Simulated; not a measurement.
## How little is enough? Convergence of the optics of SiSe2 (model structure)

Numerical settings are varied one series at a time, to find where the response of SiSe2 (model structure) stops changing and what that costs.

Main program and level: unnamed code; DFT, PBE, plane-wave PAW, default files, scalar-relativistic, independent-particle optical response without local fields.

Report form: the programs' logs are mostly left out.

**1. The structure**

The cell holds 3 atoms: 2 Se and 1 Si. Cell: a = 3.558 Å, b = 3.558 Å, c = 29.505 Å, α = 90.0°, β = 90.0°, γ = 120.0°. All Sn replaced by Si in a single layer of SnSe2. Vacuum lies along c. The height across the vacuum is the one that the program set for its solve, not the one typed.

**2. Relaxation**

The structure was built or cut out here, so it is relaxed before any spectrum is computed.

File input.yaml:

```yaml
crystal:
  lattice:
    - [3.55760369, 0.0, 0.0]
    - [-1.77880185, 3.08097517, 0.0]
    - [0.0, 0.0, 19.055728]
  atoms:
    - { symbol: Se, position: [0.33333333, 0.66666667, 0.42515242] }
    - { symbol: Se, position: [0.66666667, 0.33333333, 0.57484758] }
    - { symbol: Si, position: [0.0, 0.0, 0.5] }
  periodic: [true, true, false]
kpoints:
  mp_grid: { grid: [7, 7, 1] }
scf:
  occupations: { method: fermi_dirac, width: 0.05 }
hamiltonian:
  xc: pbe
  pseudopotentials: { kind: paw }
output:
  forces: true
  stress: true
relax:
  f_tol: 0.02
  max_steps: 50
  cell: {}
```

Command:

```bash
> dft run input.yaml --threads 4 --pin off --max-ram 8192MiB --backend cpu --events-out ev --progress --plain --runs-dir out
```

Run time: 5.2 s. Hardware: 4 threads of Arm Neoverse V2, shared host; peak memory 0.57 GiB.

The relaxation ends with a largest force component of 3.8e-4 eV/Å.

**3. Ground state and bands**

First the ground state: is it a metal or has it a gap?

File input.yaml:

```yaml
crystal:
  lattice:
    - [3.5097255449, 2.8e-09, 0.0]
    - [-1.7548627749, 3.0395114808, 0.0]
    - [0.0, 0.0, 17.87]
  atoms:
    - { symbol: Se, position: [0.3333333333, 0.6666666667, 0.4196739666] }
    - { symbol: Se, position: [0.6666666667, 0.3333333333, 0.5803260334] }
    - { symbol: Si, position: [0.0, 0.0, 0.5] }
kpoints:
  mp_grid: { grid: [7, 7, 1] }
  band_path:
    path:
      - [0.0, 0.0, 0.0]
      - [0.5, 0.0, 0.0]
      - [0.33333333, 0.33333333, 0.0]
      - [0.0, 0.0, 0.0]
    npoints: 16
scf:
  occupations: { method: fermi_dirac, width: 0.05 }
  n_extra_bands: 7
hamiltonian:
  xc: pbe
  pseudopotentials: { kind: paw }
output:
  forces: true
  stress: true
  populations: true
  write_bands: true
```

Elapsed: 1.5 s, on 4 threads; peak memory 0.46 GiB; 5.3 s of CPU time.

There is a gap, 0.48 eV on the path, so no carriers' term is needed.

**4. Spectrum**

The spectrum is a sum over vertical transitions between filled and empty bands at the fixed density, so many empty bands are needed.

input.yaml, the sections that differ from step 3:

```yaml
kpoints:
  mp_grid: { grid: [7, 7, 1] }
scf:
  occupations: { method: fixed }
output:
  optics:
    e_range: [0, 15]
    de: 0.05
    sigma: 0.15
    nscf_kmesh: { grid: [18, 18, 1] }
    bands: { spectra_wanted_up_to: 15 }
# crystal, hamiltonian: as in step 3
```

The job ended after 18 s (4 threads; peak memory 1.1 GiB; 68 s of CPU time).

The absorbance of the free sheet, E ∥ x or y has structure finer than the step of the table below, so its rows give means over 0.5 eV, whole bins alone (the curve runs from 0 to 15 eV). Peaks (eV: height): 4.05: 22.5, 4.90: 24.9, 7.75: 12.4.

Absorbance of the free sheet, E ∥ x or y against photon energy; means over each step:

photon energy (eV), absorbance of the free sheet, E ∥ x or y (%) and a bar:
```
      0.5        0.0 
      1.0        0.1 
      1.5        0.7 #
      2.0        1.6 ##
      2.5        2.6 ###
      3.0        5.9 ########
      3.5       13.2 #################
      4.0       20.8 ############################
      4.5       16.6 ######################
      5.0       22.6 ##############################
      5.5       18.5 #########################
      6.0       18.9 #########################
      6.5       16.3 ######################
      7.0       11.9 ################
      7.5       10.3 ##############
      8.0       10.8 ##############
      8.5        9.6 #############
      9.0        8.6 ###########
      9.5        6.6 #########
     10.0        4.7 ######
     10.5        3.9 #####
     11.0        4.5 ######
     11.5        4.7 ######
     12.0        4.7 ######
     12.5        4.2 ######
     13.0        3.8 #####
     13.5        3.8 #####
     14.0        3.9 #####
     14.5        3.1 ####
```

**5. K-mesh of the sum at mesh points**

A plain sum over mesh points converges slowly, because sharp features of the joint density of states are sampled at few places.

Edit input.yaml of step 4 so:

```diff
@@ -21,3 +21,4 @@
     sigma: 0.15
-    nscf_kmesh: { grid: [18, 18, 1] }
+    nscf_kmesh: { grid: [7, 7, 1] }
+    kdotp_interpolation: "off"
     bands: { spectra_wanted_up_to: 15 }
```

The other runs of the series differ from it in this setting alone.

| k-mesh of the sum at mesh points | static polarisability along x (Å) | against the last (%) | curve against the last (%) | time | memory (GiB) |
| --- | --- | --- | --- | --- | --- |
| 7×7×1 | 5.796 | +11.93 | 43.8 | 3 s | 0.43 |
| 10×10×1 | 5.349 | +3.29 | 23.2 | 4.2 s | 0.49 |
| 13×13×1 | 5.232 | +1.04 | 19.2 | 5.8 s | 0.54 |
| 18×18×1 | 5.187 | +0.16 | 12.0 | 8.9 s | 0.7 |
| 23×23×1 | 5.18 | +0.02 | 9.9 | 12 s | 0.9 |
| 32×32×1 | 5.178 | +0.00 | 0.0 | 21 s | 1.4 |

The curve's departure is the area between Im ε of a run and of the last, over the area under the last, as far as both reach. Times are for 4 threads of Arm Neoverse V2, shared host.

The absorbance of the free sheet has structure finer than the step of the table below, so its rows give means over 0.5 eV, whole bins alone (the curve runs from 0 to 15 eV). Peaks (eV: height): 7×7×1 3.45: 22.8, 3.95: 33.1, 4.80: 34.2, 5.50: 19.9, 6.35: 22.6, 7.05: 21.5, 8.50: 15.2; 18×18×1 3.90: 22.9, 5.20: 25.5, 5.90: 22.2, 6.65: 19.4, 7.60: 12.6; 32×32×1 4.00: 23.9, 4.95: 25.0, 5.75: 20.1, 7.75: 12.2.

The runs together. The absorbance of the free sheet by photon energy; means over each step:

| photon energy (eV) | 7×7×1 (%) | 18×18×1 (%) | 32×32×1 (%) |
| --- | --- | --- | --- |
| 0.5 | 0 | 0 | 0 |
| 1.0 | 0.393 | 0.0943 | 0.0775 |
| 1.5 | 0.778 | 0.701 | 0.706 |
| 2.0 | 1.88 | 1.59 | 1.57 |
| 2.5 | 4.13 | 2.79 | 2.58 |
| 3.0 | 5.84 | 5.56 | 5.83 |
| 3.5 | 15.8 | 12.8 | 13.2 |
| 4.0 | 23.2 | 20.9 | 20.7 |
| 4.5 | 15.2 | 16.9 | 16.8 |
| 5.0 | 18.7 | 23.1 | 22.4 |
| 5.5 | 15.1 | 17.1 | 18.6 |
| 6.0 | 16.6 | 19.3 | 18.9 |
| 6.5 | 15.8 | 17.0 | 16.1 |
| 7.0 | 17.7 | 10.8 | 11.9 |
| 7.5 | 9.87 | 11.0 | 10.4 |
| 8.0 | 7.93 | 10.6 | 10.8 |
| 8.5 | 12.3 | 9.74 | 9.62 |
| 9.0 | 7.69 | 8.43 | 8.52 |
| 9.5 | 6.02 | 6.68 | 6.61 |
| 10.0 | 4.82 | 4.88 | 4.70 |
| 10.5 | 3.41 | 3.61 | 3.88 |
| 11.0 | 5.04 | 4.52 | 4.57 |
| 11.5 | 5.02 | 4.76 | 4.75 |
| 12.0 | 3.61 | 4.82 | 4.72 |
| 12.5 | 4.56 | 4.03 | 4.18 |
| 13.0 | 3.73 | 3.82 | 3.74 |
| 13.5 | 3.59 | 3.81 | 3.82 |
| 14.0 | 3.96 | 3.82 | 3.93 |
| 14.5 | 3.16 | 3.37 | 3.13 |

From 18×18×1 on, the result stays within 1 % of the last run, at 42 % of its time. The curve still moves by 10 % between the last two runs.

**6. K-mesh with k·p interpolation**

Interpolation inside the mesh's cells should converge on much coarser meshes.

Edit input.yaml of step 5 so:

```diff
@@ -21,4 +21,3 @@
     sigma: 0.15
-    nscf_kmesh: { grid: [7, 7, 1] }
-    kdotp_interpolation: "off"
+    nscf_kmesh: { grid: [9, 9, 1] }
     bands: { spectra_wanted_up_to: 15 }
```

The other runs of the series differ from it in this setting alone.

| k-mesh with k·p interpolation | static polarisability along x (Å) | against the last (%) | main peak (eV) | curve against the last (%) | time | memory (GiB) |
| --- | --- | --- | --- | --- | --- | --- |
| 9×9×1 | 5.178 | -0.02 | 4.92 | 0.1 | 8.6 s | 0.85 |
| 15×15×1 | 5.178 | -0.00 | 4.92 | 0.2 | 14 s | 1.1 |
| 18×18×1 | 5.178 | -0.00 | 4.92 | 0.1 | 18 s | 1.1 |
| 27×27×1 | 5.178 | +0.00 | 4.92 | 0.0 | 25 s | 1.3 |

Times are for 4 threads of Arm Neoverse V2, shared host.

The absorbance of the free sheet has structure finer than the step of the table below, so its rows give means over 0.5 eV, whole bins alone (the curve runs from 0 to 15 eV). Peaks (eV: height): 9×9×1 = 18×18×1 4.05: 22.5, 4.90: 24.9, 7.75: 12.4; 27×27×1 4.05: 22.5, 4.90: 24.9, 7.75: 12.4.

The runs together. Table of absorbance of the free sheet by photon energy; means over each step:

| photon energy (eV) | 9×9×1 = 18×18×1 (%) | 27×27×1 (%) |
| --- | --- | --- |
| 0.5 | 0 | 0 |
| 1.0 | 0.0769 | 0.0773 |
| 1.5 | 0.704 | 0.705 |
| 2.0 | 1.58 | 1.58 |
| 2.5 | 2.55 | 2.56 |
| 3.0 | 5.85 | 5.86 |
| 3.5 | 13.2 | 13.2 |
| 4.0 | 20.8 | 20.8 |
| 4.5 | 16.6 | 16.6 |
| 5.0 | 22.6 | 22.6 |
| 5.5 | 18.6 | 18.6 |
| 6.0 | 18.9 | 18.9 |
| 6.5 | 16.3 | 16.3 |
| 7.0 | 11.9 | 11.9 |
| 7.5 | 10.3 | 10.3 |
| 8.0 | 10.8 | 10.8 |
| 8.5 | 9.60 | 9.60 |
| 9.0 | 8.56 | 8.56 |
| 9.5 | 6.63 | 6.64 |
| 10.0 | 4.68 | 4.68 |
| 10.5 | 3.90 | 3.91 |
| 11.0 | 4.51 | 4.51 |
| 11.5 | 4.71 | 4.71 |
| 12.0 | 4.74 | 4.75 |
| 12.5 | 4.22 | 4.22 |
| 13.0 | 3.76 | 3.76 |
| 13.5 | 3.79 | 3.79 |
| 14.0 | 3.91 | 3.92 |
| 14.5 | 3.15 | 3.14 |

Even the cheapest run, 9×9×1, lies within 1 % of the last. The whole curve is within 5 % from 9×9×1 on.

**7. Number of bands**

Each empty band adds transitions at higher energy and a little to the static response.

Edit input.yaml of step 6 so:

```diff
@@ -21,3 +21,3 @@
     sigma: 0.15
-    nscf_kmesh: { grid: [9, 9, 1] }
-    bands: { spectra_wanted_up_to: 15 }
+    nscf_kmesh: { grid: [18, 18, 1] }
+    bands: { spectra_wanted_up_to: 6 }
```

The other runs of the series differ from it in this setting alone.

| number of bands | polarisability from the summed bands alone (angstrom) | against the last (%) | main peak (eV) | time | memory (GiB) |
| --- | --- | --- | --- | --- | --- |
| 29 bands | 5.054 | -2.25 | 4.92 | 12 s | 0.78 |
| 40 bands | 5.14 | -0.58 | 4.92 | 15 s | 0.95 |
| 59 bands | 5.16 | -0.20 | 4.92 | 18 s | 1.1 |
| 106 bands | 5.167 | -0.06 | 4.92 | 25 s | 1.2 |
| 187 bands | 5.17 | +0.00 | 4.92 | 47 s | 1.8 |

Times are for 4 threads of Arm Neoverse V2, shared host.

The runs together. The absorbance of the free sheet, 29 bands = 59 bands = 187 bands by photon energy; read off at these points:

| photon energy (eV) | absorbance of the free sheet, 29 bands = 59 bands = 187 bands (%) |
| --- | --- |
| 0.80 | 1.9e-4 |
| 1.00 | 0.0253 |
| 1.20 | 0.244 |
| 1.40 | 0.530 |
| 1.60 | 0.829 |
| 1.80 | 1.37 |
| 2.00 | 1.63 |
| 2.20 | 1.68 |
| 2.40 | 1.83 |
| 2.60 | 3.04 |
| 2.80 | 4.75 |
| 3.00 | 6.60 |
| 3.20 | 5.76 |
| 3.40 | 11.3 |
| 3.60 | 15.8 |
| 3.80 | 18.9 |
| 4.00 | 22.5 |
| 4.05 | 22.6 |
| 4.20 | 19.6 |
| 4.40 | 15.1 |
| 4.60 | 16.7 |
| 4.80 | 22.1 |
| 4.90 | 24.9 |
| 5.00 | 24.1 |
| 5.20 | 20.3 |
| 5.40 | 18.6 |
| 5.60 | 18.2 |
| 5.80 | 18.9 |
| 6.00 | 19.8 |

From 40 bands on, the result stays within 1 % of the last run, at 32 % of its time. With the program's estimate for the higher bands added, the runs give 5.178 to 5.179, so the estimate removes most of this error.

**8. Basis size**

The basis has to describe filled and empty states alike.

Edit input.yaml of step 7 so:

```diff
@@ -16,2 +16,4 @@
   pseudopotentials: { kind: paw }
+basis:
+  ecutwfc: 230.0
 output:
@@ -22,2 +24,2 @@
     nscf_kmesh: { grid: [18, 18, 1] }
-    bands: { spectra_wanted_up_to: 6 }
+    bands: { spectra_wanted_up_to: 15 }
```

The other runs of the series differ from it in this setting alone.

| basis size | static polarisability along x (Å) | against the last (%) | main peak (eV) | curve against the last (%) | time | memory (GiB) |
| --- | --- | --- | --- | --- | --- | --- |
| 230 eV | 5.16 | -0.36 | 4.98 | 4.4 | 9.2 s | 0.74 |
| 290 eV | 5.177 | -0.03 | 4.94 | 0.9 | 12 s | 0.83 |
| 360 eV | 5.179 | +0.00 | 4.92 | 0.1 | 15 s | 0.96 |
| 420 eV | 5.178 | -0.01 | 4.92 | 0.0 | 18 s | 1.1 |
| 520 eV | 5.178 | -0.00 | 4.92 | 0.1 | 24 s | 1.2 |
| 670 eV | 5.179 | +0.00 | 4.92 | 0.0 | 35 s | 1.5 |

Times are for 4 threads of Arm Neoverse V2, shared host.

Even the cheapest run, 230 eV, lies within 1 % of the last. The whole curve is within 5 % from 230 eV on.

**9. K-mesh of the static perturbation run**

This series holds local fields and the functional's kernel, unlike the sums above. Perturbation theory needs no empty bands, but the field response converges with the mesh more slowly than the energy.

File input.yaml:

```yaml
crystal:
  lattice:
    - [3.5097255449, 2.8e-09, 0.0]
    - [-1.7548627749, 3.0395114808, 0.0]
    - [0.0, 0.0, 17.87]
  atoms:
    - { symbol: Se, position: [0.3333333333, 0.6666666667, 0.4196739666] }
    - { symbol: Se, position: [0.6666666667, 0.3333333333, 0.5803260334] }
    - { symbol: Si, position: [0.0, 0.0, 0.5] }
  periodic: [true, true, false]
kpoints:
  mp_grid: { grid: [5, 5, 1] }
scf:
  occupations: { method: fixed }
hamiltonian:
  xc: pbe
  pseudopotentials: { kind: paw }
dielectric:
  field_mesh: kpoints
```

The other runs of the series differ from it in this setting alone.

| k-mesh of the static perturbation run | static polarisability along x (Å) | against the last (%) | time | memory (GiB) |
| --- | --- | --- | --- | --- |
| 5×5×1 | 4.065 | -14.77 | 8 s | 0.71 |
| 7×7×1 | 4.48 | -6.07 | 12 s | 0.85 |
| 9×9×1 | 4.662 | -2.25 | 18 s | 1 |
| 12×12×1 | 4.769 | +0.00 | 29 s | 1.4 |

Times are for 4 threads of Arm Neoverse V2, shared host.

The last two runs still differ by 2.2 %, so the k-mesh of the static perturbation run isn't converged to 1 % within this series.

**10. Summary of results**

| Property | Result |
| --- | --- |
| k-mesh of the sum at mesh points | 18×18×1 (5.187 Å, 8.9 s) |
| k-mesh with k·p interpolation | 9×9×1 (5.178 Å, 8.6 s) |
| number of bands | 40 bands (5.140 angstrom, 15 s) |
| basis size | 230 eV (5.160 Å, 9.2 s) |
| k-mesh of the static perturbation run | not converged (4.769 Å, 29 s) |

Settings that hold the static response within 1 %: k-mesh of the sum at mesh points: 18×18×1; number of bands (summed bands alone): 40 bands; basis size: 230 eV; k-mesh with k·p interpolation: 9×9×1. Not converged here: k-mesh of the static perturbation run. The static response is most sensitive to the k-mesh of the static perturbation run, where the cheapest run is off by 14.8 %. For the whole curve within 5 %: k-mesh with k·p interpolation: 9×9×1; basis size: 230 eV. Converging each setting alone doesn't prove that they hold together. Convergence concerns the numerics only. In the base spectrum excitons and phonon-assisted transitions are missing, and so are local fields; PBE gaps are as a rule too small, which pulls the onset down and the polarisability up. In the base run ε includes the program's bounded estimate of what the bands above those summed add. In the base run the cell is 17.9 Å high, and the in-plane polarisability is (ε − 1) times that height over 4π; a run in another cell uses its own height.

[Logs are printed without paths, hosts, clocks, repeated set-up lines and the standing remarks that a program may print on its own settings, such as how far it seeks lower states.]

[Hosts, paths, dates, database ids (printed as entryN), source tags and the programs' standing remarks are cut or masked in the printed files.]
